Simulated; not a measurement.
**hypothetical NaMn2Se2: which magnetic order is lowest**

Does hypothetical NaMn2Se2 prefer parallel or opposed moments?

Main program and level: unnamed code; PBE with U = 3.2 eV on Mn d; plane-wave spin-polarised DFT, collinear, default PAW files, relaxation of atoms and cell.

This is a report of a sequence of runs, with most program output left out.

In doubt: warnings of the run leave room for a lower electronic state (step 2), so energies may not be the lowest and differences between runs may mislead.

## (1) The starting structure

The structure is tetragonal, space group I4/mmm (No. 139). Conventional cell: a = 3.397 Å, b = 3.397 Å, c = 13.293 Å, α = 90.00°, β = 90.00°, γ = 90.00°. Nearest to Na lie 8 Se at 3.18 Å and 4 Na at 3.40 Å. Nearest to Mn lie 4 Se at 2.10 Å. Nearest to Se lie 4 Mn at 2.10 Å and 4 Na at 3.18 Å. invented: CsCo2S2 (I4/mmm) with Na for Cs, Se for S, Mn for Co. Farther neighbours and most contacts between anions are not listed.

## (2) A first, coarse relaxation

Cell and atoms are relaxed together, until forces and stress fall under their thresholds.

The input, input.yaml:

```yaml
crystal:
  lattice:
    - [-1.698509, 1.698509, 6.64653]
    - [1.698509, -1.698509, 6.64653]
    - [1.698509, 1.698509, -6.64653]
  atoms:
    - { symbol: Na, position: [0.0, 0.0, 0.0] }
    - { symbol: Mn, position: [0.75, 0.25, 0.5], spin: 4.5 }
    - { symbol: Mn, position: [0.25, 0.75, 0.5], spin: 4.5 }
    - { symbol: Se, position: [0.34345614, 0.34345614, 0.0] }
    - { symbol: Se, position: [0.65654386, 0.65654386, 0.0] }
magnetization:
  spin_polarized: true
kpoints:
  mp_grid: { grid: [6, 6, 6] }
hamiltonian:
  xc: pbe
  hubbard: { sites: [{ species: Mn, l: d, u_eff: 3.2 }] }
scf:
  occupations: { method: fermi_dirac, width: 0.1 }
  lower_state_search: "off"
relax:
  adjacent_minimum: "off"
  f_tol: 0.05
  max_steps: 40
  cell: { stress_tol: 0.5 }
```

Started as:

```sh
dft run input.yaml --threads 2 --pin off --max-ram 5120MiB --backend cpu --events-out ev --progress --plain --runs-dir out
```

The job ended after 2.7 min (2 threads of Arm Neoverse V2, shared host; peak memory 0.92 GiB).

Relaxation path:

| step | energy less that of the first step (eV) | largest force component (eV/Å) | pressure (GPa) | volume (Å³) |
| --- | --- | --- | --- | --- |
| 1 | 0.0000 | 9.7625 | 54.34 | 76.70 |
| 2 | -4.1899 | 3.2437 | 18.95 | 85.72 |
| 3 | -6.4322 | 2.8971 | 20.30 | 94.52 |
| 4 | -7.6401 | 1.3707 | 9.33 | 104.24 |
| 5 | -8.0775 | 0.2475 | 1.09 | 111.92 |
| 6 | -8.0944 | 0.0382 | 0.12 | 111.92 |
| 7* | -8.2669 | 0.0319 | 2.67 | 111.92 |
| 8 | -8.3345 | 0.0472 | 1.11 | 116.25 |
| 9 | -8.3546 | 0.1788 | 0.56 | 120.53 |
| 10 | -8.3623 | 0.0249 | -0.02 | 121.00 |
| 11* | -8.3638 | 0.0248 | -0.04 | 121.00 |

Relaxation steps marked * repeat the geometry before them on a plane-wave basis chosen anew for their cell, so energy and pressure can jump there.

Forces are held to the 16 operations that the run works with; a distortion that breaks them can't arise in this run.

| cell as run | before | after | change |
| --- | --- | --- | --- |
| a (Å) | 7.067 | 7.431 | +5.1 % |
| b (Å) | 7.067 | 7.431 | +5.1 % |
| c (Å) | 7.067 | 7.431 | +5.1 % |
| α (°) | 152.19 | 147.04 | -3.4 % |
| β (°) | 152.19 | 147.04 | -3.4 % |
| γ (°) | 39.74 | 47.31 | +19.0 % |
| volume (Å³/atom) | 15.34 | 24.20 | +57.8 % |

The atoms that moved most (Å, as changes of fractional coordinates times the final cell):

| atom | dx | dy | dz | length |
| --- | --- | --- | --- | --- |
| Se4 | 0.000 | 0.000 | 0.312 | 0.312 |
| Se5 | 0.000 | 0.000 | -0.312 | 0.312 |

Final coordinates:

```cif
data_structure
_symmetry_space_group_name_H-M 'P 1'
_symmetry_Int_Tables_number 1
_cell_length_a 7.4308
_cell_length_b 7.4308
_cell_length_c 7.4308
_cell_angle_alpha 147.038
_cell_angle_beta 147.038
_cell_angle_gamma 47.308
_cell_volume 121.00
loop_
_atom_site_label
_atom_site_type_symbol
_atom_site_fract_x
_atom_site_fract_y
_atom_site_fract_z
_atom_site_occupancy
Na1 Na 0.00000 0.00000 0.00000 1
Mn2 Mn 0.75000 0.25000 0.50000 1
Mn3 Mn 0.25000 0.75000 0.50000 1
Se4 Se 0.36640 0.36640 0.00000 1
Se5 Se 0.63360 0.63360 0.00000 1
```

The relaxation ends with a largest force component of 0.025 eV/Å and a pressure of -0.04 GPa.

## (3) Relaxation

This relaxation starts from the cell in which the run before ended, with a plane-wave basis chosen for that cell.

input.yaml, the sections that differ from step 2:

```yaml
crystal:
  lattice:
    - [-2.10813567, 2.10813567, 6.80651757]
    - [2.10813567, -2.10813567, 6.80651757]
    - [2.10813567, 2.10813567, -6.80651757]
  atoms:
    - { symbol: Na, position: [0.0, 0.0, 0.0] }
    - { symbol: Mn, position: [0.75, 0.25, 0.5], spin: 4.5 }
    - { symbol: Mn, position: [0.25, 0.75, 0.5], spin: 4.5 }
    - { symbol: Se, position: [0.36640451, 0.36640451, 0.0] }
    - { symbol: Se, position: [0.63359549, 0.63359549, 0.0] }
kpoints:
  mp_grid: { grid: [8, 8, 8] }
relax:
  adjacent_minimum: "off"
  f_tol: 0.01
  max_steps: 60
  cell: {}
# magnetization, hamiltonian, scf: as in step 2
```

Elapsed: 69 s, on 2 threads; peak memory 0.9 GiB.

The steps of the relaxation:

| step | energy less that of the first step (eV) | largest force component (eV/Å) | pressure (GPa) | volume (Å³) |
| --- | --- | --- | --- | --- |
| 1 | 0.0000 | 0.0289 | -0.04 | 121.00 |
| 2 | -0.0002 | 0.0089 | 0.05 | 121.09 |
| 3 | -0.0002 | 0.0016 | 0.01 | 121.15 |
| 4* | -0.0002 | 0.0017 | 0.01 | 121.15 |

Relaxation steps marked * repeat the geometry before them on a plane-wave basis chosen anew for their cell, so energy and pressure can jump there.

Forces are held to the 16 operations that the run works with; a distortion that breaks them can't arise in this run.

| conventional cell, symmetrised | before | after | change |
| --- | --- | --- | --- |
| a (Å) | 4.216 | 4.215 | -0.0 % |
| b (Å) | 4.216 | 4.215 | -0.0 % |
| c (Å) | 13.613 | 13.642 | +0.2 % |
| volume (Å³/atom) | 24.20 | 24.23 | +0.1 % |

## (4) Order 1, typed as ferro ++

The first start has every moment pointing the same way.

The input, input.yaml:

```yaml
crystal:
  lattice:
    - [-2.10727925, 2.10727925, 6.82081132]
    - [2.10727925, -2.10727925, 6.82081132]
    - [2.10727925, 2.10727925, -6.82081132]
  atoms:
    - { symbol: Na, position: [0.0, 0.0, 0.0] }
    - { symbol: Mn, position: [0.75, 0.25, 0.5], spin: 4.5 }
    - { symbol: Mn, position: [0.25, 0.75, 0.5], spin: 4.5 }
    - { symbol: Se, position: [0.36599317, 0.36599317, 0.0] }
    - { symbol: Se, position: [0.63400683, 0.63400683, 0.0] }
magnetization:
  spin_polarized: true
kpoints:
  mp_grid: { grid: [8, 8, 8] }
hamiltonian:
  xc: pbe
  hubbard: { sites: [{ species: Mn, l: d, u_eff: 3.2 }] }
scf:
  occupations: { method: fermi_dirac, width: 0.1 }
checkpoint:
  write: ground.run
  compress: false
  write_wavefunctions: false
  write_every: 100000
output:
  write_density: true
  write_potential: true
  elf: true
  volumetric_format: npy
```

It took 35 s on 2 threads; peak memory 0.83 GiB; 69 s of CPU time.

Site moment by atom:

| atom | site moment (μB) |
| --- | --- |
| Na1 | 0.00 |
| Mn2 | 4.12 |
| Mn3 | 4.12 |
| Se4 | 0.05 |
| Se5 | 0.05 |

The run ends ferromagnetic, with moments up to 4.12 μB.

Spin density in the ac plane of the conventional cell at fractional y = 0.000, with atoms of Na and Mn and Se within 0.2 Å of it.

Values in e/Å³, 24 rows by 14 columns, each cell a mean:
```
0.0 0.0 0.0 0.0 0.0 0.0 0.0 0.0 0.0 0.0 0.0 0.0 0.0 0.0
0.0 0.0 0.0 0.0 0.0 0.0 0.0 0.0 0.0 0.0 0.0 0.0 0.0 0.0
0.0 0.0 0.0 0.0 0.0 0.0 0.0 0.0 0.0 0.0 0.0 0.0 0.0 0.0
0.0 0.0 0.0 0.0 0.0 0.0 0.1 0.1 0.0 0.0 0.0 0.0 0.0 0.0
0.0 0.0 0.0 0.0 0.1 0.3 0.6 0.7 0.4 0.2 0.1 0.0 0.0 0.0
0.0 0.0 0.0 0.1 0.4 1.4 4.3 5.8 2.8 0.8 0.2 0.1 0.0 0.0
0.0 0.0 0.0 0.1 0.3 1.0 3.0 4.0 2.0 0.6 0.1 0.0 0.0 0.0
0.0 0.0 0.0 0.0 0.1 0.1 0.3 0.3 0.2 0.1 0.0 0.0 0.0 0.0
0.0 0.0 0.0 0.0 0.0 0.0 0.0 0.0 0.0 0.0 0.0 0.0 0.0 0.0
0.0 0.0 0.0 0.0 0.0 0.0 0.0 0.0 0.0 0.0 0.0 0.0 0.0 0.0
0.0 0.0 0.0 0.0 0.0 0.0 0.0 0.0 0.0 0.0 0.0 0.0 0.0 0.0
0.0 0.0 0.0 0.0 0.0 0.0 0.0 0.0 0.0 0.0 0.0 0.0 0.0 0.0
0.0 0.0 0.0 0.0 0.0 0.0 0.0 0.0 0.0 0.0 0.0 0.0 0.0 0.0
0.0 0.0 0.0 0.0 0.0 0.0 0.0 0.0 0.0 0.0 0.0 0.0 0.0 0.0
0.0 0.0 0.0 0.0 0.0 0.0 0.0 0.0 0.0 0.0 0.0 0.0 0.0 0.0
0.0 0.0 0.0 0.0 0.0 0.0 0.1 0.1 0.0 0.0 0.0 0.0 0.0 0.0
0.0 0.0 0.0 0.0 0.1 0.3 0.6 0.7 0.4 0.2 0.0 0.0 0.0 0.0
0.0 0.0 0.0 0.1 0.3 1.4 4.4 5.8 2.8 0.7 0.2 0.0 0.0 0.0
0.0 0.0 0.0 0.1 0.3 1.0 3.0 4.0 2.0 0.6 0.2 0.0 0.0 0.0
0.0 0.0 0.0 0.0 0.1 0.2 0.3 0.3 0.2 0.1 0.1 0.0 0.0 0.0
0.0 0.0 0.0 0.0 0.0 0.0 0.0 0.0 0.0 0.0 0.0 0.0 0.0 0.0
0.0 0.0 0.0 0.0 0.0 0.0 0.0 0.0 0.0 0.0 0.0 0.0 0.0 0.0
0.0 0.0 0.0 0.0 0.0 0.0 0.0 0.0 0.0 0.0 0.0 0.0 0.0 0.0
0.0 0.0 0.0 0.0 0.0 0.0 0.0 0.0 0.0 0.0 0.0 0.0 0.0 0.0
```
Columns run along a (4.2 Å), rows up along c (13.6 Å), edges of the conventional cell, whose origin can differ from the input's. Atoms in or near the plane, at fractional coordinates: Na at (0.00, 0.00), Mn at (0.50, 0.75), Mn at (0.50, 0.25), Se at (0.00, 0.37), Se at (0.00, 0.63).

Valence density in the ac plane of the conventional cell at fractional y = 0.000, with atoms of Na and Mn and Se within 0.2 Å of it. It is the smooth field of the valence electrons, not physical close to the nuclei.

Values in e/Å³, 24 rows by 14 columns, each cell a mean:
```
10  5  1  0  0  0  0  0  0  0  0  0  2  7
 0  0  0  0  0  0  0  0  0  0  0  0  0  0
 0  0  0  0  0  0  0  0  0  0  0  0  0  0
 0  0  0  0  0  0  0  0  0  0  0  0  0  0
 0  0  0  0  0  1  2  2  1  0  0  0  0  0
 0  0  0  0  1  5 15 19 10  2  0  0  0  0
 0  0  0  0  1  3 10 13  7  2  0  0  0  0
 4  2  1  0  0  0  1  1  0  0  0  1  1  3
31 12  2  1  0  0  0  0  0  0  0  1  5 21
 9  4  1  0  0  0  0  0  0  0  0  1  2  7
 0  0  0  0  0  0  0  0  0  0  0  0  0  0
 0  0  0  0  0  0  0  0  0  0  0  0  0  0
 0  0  0  0  0  0  0  0  0  0  0  0  0  0
 1  1  0  0  0  0  0  0  0  0  0  0  1  1
19  7  2  1  0  0  0  0  0  0  0  1  3 13
24  9  2  1  0  0  0  0  0  0  0  1  4 16
 1  1  1  0  0  1  2  2  1  0  0  0  1  1
 0  0  0  0  1  5 15 19 10  2  0  0  0  0
 0  0  0  0  1  3 10 13  7  2  0  0  0  0
 0  0  0  0  0  0  1  1  0  0  0  0  0  0
 0  0  0  0  0  0  0  0  0  0  0  0  0  0
 0  0  0  0  0  0  0  0  0  0  0  0  0  0
 1  1  0  0  0  0  0  0  0  0  0  0  0  1
15  7  1  0  0  0  0  0  0  0  0  0  3 11
```
Columns run along a (4.2 Å), rows up along c (13.6 Å), edges of the conventional cell, whose origin can differ from the input's. Atoms in or near the plane, at fractional coordinates: Na at (0.00, 0.00), Mn at (0.50, 0.75), Mn at (0.50, 0.25), Se at (0.00, 0.37), Se at (0.00, 0.63).

ELF in the ac plane of the conventional cell at fractional y = 0.000, with atoms of Na and Mn and Se within 0.2 Å of it. It is the smooth field of the valence electrons, not physical close to the nuclei.

Ten even steps from '_' (0.01) to '@' (0.81), each cell a mean:
```
++**==..______________::****
::..____________________..::
____________________________
____....................____
..........::--==--::........
--::::..::**@@@@%%==....::--
##**++::::++%%%%**--::==**##
##%%%%##==::::::::::++%%%%##
::++@@@@##==....::++%%@@%%==
##%%@@@@##==..__::**%%@@@@##
@@@@%%##++::____..--**%%%%@@
--::::....__________..::::::
++====--::________..::--==++
@@@@@@%%**--____..==##@@@@@@
++##@@@@%%==....::**@@@@@@**
--**@@@@**--....::++%%@@%%==
%%%%%%**--::--==--::==##%%%%
**++==::::**@@@@%%==..--++**
::::....::++%%%%##==....::::
__..........::::::........__
______................______
____________________________
==--..__________________::==
==**++..______________--**++
```
Columns run along a (4.2 Å), rows up along c (13.6 Å), edges of the conventional cell, whose origin can differ from the input's. Atoms in or near the plane, at fractional coordinates: Na at (0.00, 0.00), Mn at (0.50, 0.75), Mn at (0.50, 0.25), Se at (0.00, 0.37), Se at (0.00, 0.63).

## (5) Run 2 (antiferro q=(0,0,1/2) +−+−)

Wavevectors q are in fractions of the reciprocal vectors of the first cell as typed.

Opposed moments come next; the k mesh has the same density, so that energies compare.

The shells start from the occupation matrices of the lowest run so far, in the hope that the orders share one orbital state.

This order needs a doubled cell of 10 atoms.

The input, input.yaml:

```yaml
crystal:
  lattice:
    - [-2.10727925, 2.10727925, 6.82081132]
    - [2.10727925, -2.10727925, 6.82081132]
    - [4.2145585, 4.2145585, -13.64162264]
  atoms:
    - { symbol: Na, position: [0.0, 0.0, 0.0] }
    - { symbol: Na, position: [0.0, 0.0, 0.5] }
    - { symbol: Mn, position: [0.75, 0.25, 0.25], spin: 4.5 }
    - { symbol: Mn, position: [0.75, 0.25, 0.75], spin: -4.5 }
    - { symbol: Mn, position: [0.25, 0.75, 0.25], spin: 4.5 }
    - { symbol: Mn, position: [0.25, 0.75, 0.75], spin: -4.5 }
    - { symbol: Se, position: [0.36599317, 0.36599317, 0.0] }
    - { symbol: Se, position: [0.36599317, 0.36599317, 0.5] }
    - { symbol: Se, position: [0.63400683, 0.63400683, 0.0] }
    - { symbol: Se, position: [0.63400683, 0.63400683, 0.5] }
magnetization:
  spin_polarized: true
kpoints:
  mp_grid: { grid: [8, 8, 4] }
hamiltonian:
  xc: pbe
  hubbard:
    occupation_matrices:
      a1_more:
        matrix:
          - [0.994, 0.0, 0.0, 0.0, 0.0]
          - [0.0, 0.9888, 0.0, 0.0, 0.0]
          - [0.0, 0.0, 0.9888, 0.0, 0.0]
          - [0.0, 0.0, 0.0, 0.989, 0.0]
          - [0.0, 0.0, 0.0, 0.0, 0.9892]
      a1_less:
        matrix:
          - [0.0341, 0.0, 0.0, 0.0, 0.0]
          - [0.0, 0.0799, 0.0, 0.0, 0.0]
          - [0.0, 0.0, 0.0799, 0.0, 0.0]
          - [0.0, 0.0, 0.0, 0.0554, 0.0]
          - [0.0, 0.0, 0.0, 0.0, 0.352]
      a2_more:
        matrix:
          - [0.994, 0.0, 0.0, 0.0, 0.0]
          - [0.0, 0.9888, 0.0, 0.0, 0.0]
          - [0.0, 0.0, 0.9888, 0.0, 0.0]
          - [0.0, 0.0, 0.0, 0.989, 0.0]
          - [0.0, 0.0, 0.0, 0.0, 0.9892]
      a2_less:
        matrix:
          - [0.0341, 0.0, 0.0, 0.0, 0.0]
          - [0.0, 0.0799, 0.0, 0.0, 0.0]
          - [0.0, 0.0, 0.0799, 0.0, 0.0]
          - [0.0, 0.0, 0.0, 0.0554, 0.0]
          - [0.0, 0.0, 0.0, 0.0, 0.352]
    sites:
      - { site: 2, l: d, u_eff: 3.2, starting_ns: [{ spin: up, occupation_matrix: a1_more }, { spin: down, occupation_matrix: a1_less }] }
      - { site: 3, l: d, u_eff: 3.2, starting_ns: [{ spin: up, occupation_matrix: a1_less }, { spin: down, occupation_matrix: a1_more }] }
      - { site: 4, l: d, u_eff: 3.2, starting_ns: [{ spin: up, occupation_matrix: a2_more }, { spin: down, occupation_matrix: a2_less }] }
      - { site: 5, l: d, u_eff: 3.2, starting_ns: [{ spin: up, occupation_matrix: a2_less }, { spin: down, occupation_matrix: a2_more }] }
scf:
  occupations: { method: fermi_dirac, width: 0.1 }
  lower_state_search: "off"
checkpoint:
  write: ground.run
  compress: false
  write_wavefunctions: false
  write_every: 100000
```

The job ended after 55 s (2 threads; peak memory 2 GiB).

Site moment by atom:

| atom | site moment (μB) |
| --- | --- |
| Na1 | 0.00 |
| Na2 | 0.00 |
| Mn3 | 4.03 |
| Mn4 | -4.03 |
| Mn5 | 4.03 |
| Mn6 | -4.03 |
| Se7 | 0.00 |
| Se8 | 0.00 |
| Se9 | 0.00 |
| Se10 | 0.00 |

The run ends antiferromagnetic, with moments up to 4.03 μB, 28.4 meV an atom below the first run in free energy.

## (6) Order 3, typed as antiferro +−

The density is converged from the given moments; the state reached depends on that start.

To compare like with like, the orbital state of the lowest run so far is carried over.

The input, input.yaml:

```yaml
crystal:
  lattice:
    - [-2.10727925, 2.10727925, 6.82081132]
    - [2.10727925, -2.10727925, 6.82081132]
    - [2.10727925, 2.10727925, -6.82081132]
  atoms:
    - { symbol: Na, position: [0.0, 0.0, 0.0] }
    - { symbol: Mn, position: [0.75, 0.25, 0.5], spin: 4.5 }
    - { symbol: Mn, position: [0.25, 0.75, 0.5], spin: -4.5 }
    - { symbol: Se, position: [0.36599317, 0.36599317, 0.0] }
    - { symbol: Se, position: [0.63400683, 0.63400683, 0.0] }
magnetization:
  spin_polarized: true
kpoints:
  mp_grid: { grid: [8, 8, 8] }
hamiltonian:
  xc: pbe
  hubbard:
    occupation_matrices:
      a1_more:
        matrix:
          - [0.9915, 0.0, 0.0, 0.0, 0.0023]
          - [0.0, 0.9839, 0.0017, 0.0, 0.0]
          - [0.0, 0.0017, 0.9839, 0.0, 0.0]
          - [0.0, 0.0, 0.0, 0.9874, 0.0]
          - [0.0023, 0.0, 0.0, 0.0, 0.9804]
      a1_less:
        matrix:
          - [0.1142, 0.0, 0.0, 0.0, 0.1452]
          - [0.0, 0.0702, 0.0029, 0.0, 0.0]
          - [0.0, 0.0029, 0.0702, 0.0, 0.0]
          - [0.0, 0.0, 0.0, 0.0578, 0.0]
          - [0.1452, 0.0, 0.0, 0.0, 0.3465]
      a2_more:
        matrix:
          - [0.9915, 0.0, 0.0, 0.0, 0.0023]
          - [0.0, 0.9839, 0.0017, 0.0, 0.0]
          - [0.0, 0.0017, 0.9839, 0.0, 0.0]
          - [0.0, 0.0, 0.0, 0.9874, 0.0]
          - [0.0023, 0.0, 0.0, 0.0, 0.9804]
      a2_less:
        matrix:
          - [0.1142, 0.0, 0.0, 0.0, 0.1452]
          - [0.0, 0.0702, 0.0029, 0.0, 0.0]
          - [0.0, 0.0029, 0.0702, 0.0, 0.0]
          - [0.0, 0.0, 0.0, 0.0578, 0.0]
          - [0.1452, 0.0, 0.0, 0.0, 0.3465]
    sites:
      - { site: 1, l: d, u_eff: 3.2, starting_ns: [{ spin: up, occupation_matrix: a1_more }, { spin: down, occupation_matrix: a1_less }] }
      - { site: 2, l: d, u_eff: 3.2, starting_ns: [{ spin: up, occupation_matrix: a2_less }, { spin: down, occupation_matrix: a2_more }] }
scf:
  occupations: { method: fermi_dirac, width: 0.1 }
  lower_state_search: "off"
checkpoint:
  write: ground.run
  compress: false
  write_wavefunctions: false
  write_every: 100000
```

Run time: 95 s. Hardware: 2 threads; peak memory 1.1 GiB; 3.1 min of CPU time.

Site moment by atom:

| atom | site moment (μB) |
| --- | --- |
| Na1 | 0.00 |
| Mn2 | 4.19 |
| Mn3 | -4.19 |
| Se4 | 0.00 |
| Se5 | 0.00 |

The run ends antiferromagnetic, with moments up to 4.19 μB, 1.16 meV an atom below the first run in free energy.

(Continued in part 2 of 2.)

[Logs and program files are shortened in this print: banners, set-up blocks, solver, clock and traceback lines can be left out without a mark of their own.]

[Logs are printed without paths, hosts, clocks, repeated set-up lines and the standing remarks that a program may print on its own settings, such as how far it seeks lower states.]

[Hosts, paths, dates, database ids (printed as entryN), source tags and the programs' standing remarks are cut or masked in the printed files.]

[Where a cell is said to come from a database of computed structures, the database is the Materials Project.]
